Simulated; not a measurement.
**Quasi-harmonic thermodynamics of TlCl (Pm-3m)**

Wanted: α(T), C_P(T) and B(T) of TlCl in the quasi-harmonic approximation.

Method: DFT RPBE, scalar-relativistic, plane waves, PAW.

This is a report of a sequence of runs, with most program output left out.

The database entry behind the starting cell differs from later determinations by our own check (0.1 to 0.3 % short, probably kX units), so it need not match the best structure at ambient conditions.

### Step 1. The starting structure

The structure is cubic, space group Pm-3m (No. 221). The conventional cell has a = 3.834 Å, b = 3.834 Å, c = 3.834 Å, α = 90.00°, β = 90.00°, γ = 90.00°. Tl has 8 Cl at 3.32 Å nearest. Cl has 8 Tl at 3.32 Å nearest. Farther neighbours and most contacts between anions are not listed.

### Step 2. A first coarse run

A cheap single point shows whether the cell is a metal or an insulator and how far it is from rest; that sets the k-mesh and the occupations of what follows.

input.yaml reads:

```yaml
crystal:
  lattice:
    - [3.834, 0.0, 0.0]
    - [0.0, 3.834, 0.0]
    - [0.0, 0.0, 3.834]
  atoms:
    - { symbol: Tl, position: [0.0, 0.0, 0.0] }
    - { symbol: Cl, position: [0.5, 0.5, 0.5] }
kpoints:
  mp_grid: { grid: [6, 6, 6] }
hamiltonian:
  xc: rpbe
scf:
  occupations: { method: gaussian, width: 0.1 }
output:
  forces: true
  stress: true
  eigenvalues: true
```

Started as:

```console
$ dft run input.yaml --threads 4 --pin off --max-ram 8192MiB --backend cpu --events-out ev --progress --plain --runs-dir out
```

The job ended after 1.1 s (4 threads of Arm Neoverse V1, shared host; peak memory 0.24 GiB).

Numbers from this step:

| Quantity | Value |
| --- | --- |
| pressure | 3.534 GPa |
| gap on the k-mesh | 2.231 eV |
| volume per atom | 28.18 Å³ |

The start is under 3.5 GPa at this level and looks like an insulator or semiconductor on this mesh.

### Step 3. Finding the static equilibrium

The vibrations must be taken about the equilibrium of this functional, not about the starting cell, so the structure is relaxed.

input.yaml, the sections that differ from step 2:

```yaml
kpoints:
  mp_grid: { grid: [8, 8, 8] }
scf:
  occupations: { method: gaussian, width: 0.02 }
relax:
  adjacent_minimum: "off"
  f_tol: 0.005
  max_steps: 80
  cell: { stress_tol: 0.05 }
# crystal, hamiltonian, output: as in step 2
```

Elapsed: 3.4 s, on 4 threads; peak memory 0.24 GiB.

Relaxation path:

| step | energy less that of the first step (eV) | largest force component (eV/Å) | pressure (GPa) | volume (Å³) |
| --- | --- | --- | --- | --- |
| 1 | 0.0000 | 0.0000 | 3.53 | 56.36 |
| 2 | -0.0713 | 0.0000 | 1.39 | 61.22 |
| 3 | -0.0895 | 0.0000 | 0.32 | 64.83 |
| 4 | -0.0906 | 0.0000 | 0.00 | 66.22 |
| 5* | -0.0917 | 0.0000 | -0.01 | 66.22 |

Relaxation steps marked * repeat the geometry before them on a plane-wave basis chosen anew for their cell, so energy and pressure can jump there.

The run keeps the 48 symmetry operations that it works with, so distortions that break them were not tested.

| conventional cell, symmetrised | before | after | change |
| --- | --- | --- | --- |
| a (Å) | 3.834 | 4.046 | +5.5 % |
| b (Å) | 3.834 | 4.046 | +5.5 % |
| c (Å) | 3.834 | 4.046 | +5.5 % |
| volume (Å³/atom) | 28.18 | 33.11 | +17.5 % |

Final coordinates:

```
Tl Cl
1.0
     4.04583    0.00000    0.00000
     0.00000    4.04583    0.00000
     0.00000    0.00000    4.04583
Tl Cl
1 1
Direct
  0.00000 0.00000 0.00000
  0.50000 0.50000 0.50000
```

This step gave:

* pressure: -0.01249 GPa
* gap on the k-mesh: 2.590 eV
* volume per atom: 33.11 Å³

The relaxation ends with a pressure of -0.01 GPa.

### Step 4. A second relaxation

The relaxation is run once more from where the first one ended, as the script does after a large change of volume or of the gap, with mesh and occupations reviewed.

input.yaml, the sections that differ from step 3:

```yaml
crystal:
  lattice:
    - [4.0458263334, 0.0, 0.0]
    - [0.0, 4.0458263334, 0.0]
    - [0.0, 0.0, 4.0458263334]
  atoms:
    - { symbol: Tl, position: [0.0, 0.0, 0.0] }
    - { symbol: Cl, position: [0.5, 0.5, 0.5] }
kpoints:
  mp_grid: { grid: [6, 6, 6] }
# hamiltonian, scf, output, relax: as in step 3
```

Wall time 1.1 s (4 threads); peak memory 0.27 GiB; 3.5 s of CPU time.

Little changed from the start: no atom moved by 0.005 Å and no cell edge by 0.1 %.

This step gave:

| Item | Value |
| --- | --- |
| pressure | -0.01101 GPa |

### Step 5. Tight relaxation

The thresholds are tightened for a last relaxation ahead of the phonons, and where mesh or smearing change with them the cell follows.

input.yaml, the sections that differ from step 4:

```yaml
kpoints:
  mp_grid: { grid: [8, 8, 8] }
scf:
  occupations: { method: fixed }
relax:
  adjacent_minimum: "off"
  f_tol: 0.001
  max_steps: 60
  cell: { stress_tol: 0.01 }
# crystal, hamiltonian, output: as in step 4
```

Wall time 2.2 s (4 threads); peak memory 0.27 GiB; 7.4 s of CPU time.

Little changed from the start: no atom moved by 0.005 Å and no cell edge by 0.1 %.

Numbers from this step:

```yaml
pressure: -0.007953 GPa
gap_on_the_k_mesh: 2.589 eV
volume_per_atom: 33.10 Å³
```

The residual pressure is -0.0080 GPa, small enough for phonons.

### Step 6. Phonons on strained cells

Thermal expansion follows from how the free energy of the vibrations (and of the electrons in a metal) changes with strain, so the program makes strained cells, their phonons and a fit in one run.

input.yaml, the sections that differ from step 5:

```yaml
crystal:
  lattice:
    - [4.045403461, 0.0, 0.0]
    - [0.0, 4.045403461, 0.0]
    - [0.0, 0.0, 4.045403461]
  atoms:
    - { symbol: Tl, position: [0.0, 0.0, 0.0] }
    - { symbol: Cl, position: [0.5, 0.5, 0.5] }
output:
  eigenvalues: true
phonons:
  method: dfpt
  qmesh: [2, 2, 2]
  temperatures: { t_max: 500.0, t_step: 25 }
  thermal_expansion: {}
# kpoints, hamiltonian, scf: as in step 5
# relax: removed
```

Wall time 60 s (4 threads); peak memory 0.52 GiB.

The run ended with an error.

The program's message: “vibrations stand at or below zero in cell 4 (1.875 modes a cell, the lowest at -43.1 cm⁻¹): the crystal is at no minimum there, or its k-points are too few: type the crystal that it becomes, another p …”

### Step 7. Phonons of the refused cell

The study refused this cell, so its phonons are run alone to see which modes are imaginary.

input.yaml, the sections that differ from step 6:

```yaml
phonons:
  method: dfpt
  dielectric: true
  rigid_motions: translations
  qmesh: [2, 2, 2]
  temperatures: { t_max: 1000, t_step: 50 }
  qpath:
    path:
      - [[0.0, 0.0, 0.0], [0.0, 0.5, 0.0], [0.5, 0.5, 0.0], [0.0, 0.0, 0.0], [0.5, 0.5, 0.5], [0.0, 0.5, 0.0]]
      - [[0.5, 0.5, 0.5], [0.5, 0.5, 0.0]]
    npoints: 10
# crystal, kpoints, hamiltonian, scf, output: as in step 6
```

It took 35 s on 4 threads; peak memory 0.53 GiB.

This step gave:

- Γ frequencies: -43.26, -43.26, -43.26, 0, 0, 0 cm⁻¹ (negative: imaginary)
- lowest frequency on the path: -43.26 cm⁻¹
- point group: m-3m
- highest frequency: 138.5 cm⁻¹

ε∞:

```
4.39 0.00 0.00
0.00 4.39 0.00
0.00 0.00 4.39
```

Born charge (rows field, columns displacement) (e), principal values of the symmetric part by kind of site:

| atom | atoms with these values | low | middle | high | mean |
| --- | --- | --- | --- | --- | --- |
| Tl1 | 1 | 1.88 | 1.88 | 1.88 | 1.88 |
| Cl2 | 1 | -1.88 | -1.88 | -1.88 | -1.88 |

In full for Cl2:

```
-1.88  0.00  0.00
 0.00 -1.88  0.00
 0.00  0.00 -1.88
```

LO-TO term included. The phonon branches at the labelled points (cm⁻¹):

| point | branch 1 | branch 2 | branch 3 | branch 4 | branch 5 | branch 6 |
| --- | --- | --- | --- | --- | --- | --- |
| Γ | -43 | -43 | 0 | 0 | 0 | 134 |
| halfway | -27 | -27 | 13 | 13 | 42 | 136 |
| X | -18 | -18 | 32 | 32 | 59 | 138 |
| halfway | -21 | -3 | 16 | 34 | 65 | 108 |
| M | -32 | -23 | 26 | 26 | 70 | 70 |
| halfway | -24 | 9 | 18 | 32 | 59 | 117 |
| Γ | -43 | -43 | 0 | 0 | 0 | 134 |
| halfway | 16 | 16 | 28 | 55 | 55 | 105 |
| R | 32 | 32 | 32 | 99 | 99 | 99 |
| halfway | 13 | 19 | 35 | 52 | 72 | 96 |
| X | -18 | -18 | 32 | 32 | 59 | 138 |
| jump to R | 32 | 32 | 32 | 99 | 99 | 99 |
| halfway | 17 | 31 | 31 | 67 | 85 | 85 |
| M | -32 | -23 | 26 | 26 | 70 | 70 |

The phonon density of states has structure finer than the step of the table below, so its rows give means over 10 cm⁻¹, whole bins alone (the curve runs from -43 to 139 cm⁻¹). Peaks (cm⁻¹: height): -19.0: 0.0886, 31.0: 0.156, 69.0: 0.0500, 93.0: 0.0382.

Tetrahedra on 16 16 16, mean over bins of 2 cm⁻¹. Table of phonon density of states by wavenumber; means over each step:

wavenumber (cm⁻¹), phonon density of states (1/cm⁻¹/cell) and a bar:
```
      -30      0.011 
      -20      0.062 #############
      -10      0.028 ####
        0      0.019 ##
       10      0.036 ######
       20      0.071 ###############
       30      0.129 ##############################
       40      0.027 ####
       50      0.019 ##
       60      0.038 #######
       70      0.038 #######
       80      0.020 ##
       90      0.029 #####
      100      0.018 ##
      110      0.015 #
      120      0.016 #
      130      0.018 ##
```

No LO-TO term. Modes at Γ, with each element's share of the kinetic energy (negative means imaginary):

| mode | frequency (cm⁻¹) | symmetry | Tl % | Cl % |
| --- | --- | --- | --- | --- |
| 1 | -43.3 | T1u | 15 | 85 |
| 2 | -43.3 | T1u | 15 | 85 |
| 3 | -43.3 | T1u | 15 | 85 |
| 4 | 0.0 | T1u | 85 | 15 |
| 5 | 0.0 | T1u | 85 | 15 |
| 6 | 0.0 | T1u | 85 | 15 |

Displacements in mode 2 (-43.3 cm⁻¹), the largest set to 1:
```
Tl1  0.00  0.02 -0.17
Cl2  0.00 -0.12  1.00
```

The modes has structure finer than the step of the table below, so its rows give means over 10 cm⁻¹, whole bins alone (the curve runs from -53.3 to 153 cm⁻¹). Peaks (cm⁻¹: height): Cl -22.2: 0.0129, 30.9: 0.0500, 47.7: 0.0204, 68.4: 0.0403, 91.7: 0.0386, 117.6: 0.0178, 128.0: 0.0204; Tl -19.6: 0.0653, 30.9: 0.102, 60.7: 0.0149.

Phonopy on the run's constants, 15x15x15 mesh, Gaussian sigma 2.0 cm⁻¹. The modes by wavenumber; means over each step; values in 1/cm⁻¹/cell:

| wavenumber (cm⁻¹) | Cl | Tl |
| --- | --- | --- |
| -40 | 0.00220 | 6.3e-4 |
| -30 | 0.00706 | 0.00561 |
| -20 | 0.00968 | 0.0517 |
| -10 | 0.00535 | 0.0248 |
| 0 | 0.00100 | 0.00760 |
| 10 | 0.00922 | 0.0316 |
| 20 | 0.0193 | 0.0515 |
| 30 | 0.0420 | 0.0864 |
| 40 | 0.0145 | 0.0140 |
| 50 | 0.0167 | 0.00512 |
| 60 | 0.0243 | 0.0120 |
| 70 | 0.0342 | 0.00420 |
| 80 | 0.0202 | 7.6e-4 |
| 90 | 0.0279 | 7.9e-4 |
| 100 | 0.0178 | 7.7e-4 |
| 110 | 0.0136 | 8.0e-4 |
| 120 | 0.0150 | 9.6e-4 |
| 130 | 0.0167 | 0.00124 |
| 140 | 0.00315 | 1.5e-4 |

The lowest solved frequency is -43.3 cm⁻¹, so the cell is unstable here and gives no valid free energy.

### Step 8. Outcome

```json
{"lowest frequency at the solved wavevectors": "-43.3 cm⁻¹"}
```

In words: With imaginary harmonic modes at the relaxed cell the quasi-harmonic free energy is undefined, so no expansion is obtained for this phase at this level. The softest solved mode is 43i cm⁻¹ at q = (0, 0, 0), and 3 of 4 solved wavevectors carry a mode beyond 8i cm⁻¹. The starting cell comes from a crystallographic database, so the instability may belong to the level of theory or to the 0 K harmonic picture and not to the crystal; this functional changes the volume by +17 % against that cell. The PAW files were made for PBE and are used here under another functional, for which the program regenerates the frozen cores. The cell of these runs is 17 % larger in volume than the database cell, so they may describe another state of the crystal than the one measured.

[Logs are printed without paths, hosts, clocks, repeated set-up lines and the standing remarks that a program may print on its own settings, such as how far it seeks lower states.]

[Hosts, paths, dates, database ids (printed as entryN), source tags and the programs' standing remarks are cut or masked in the printed files.]

[A step with changed settings may run another functional than the one named; its input shows which.]
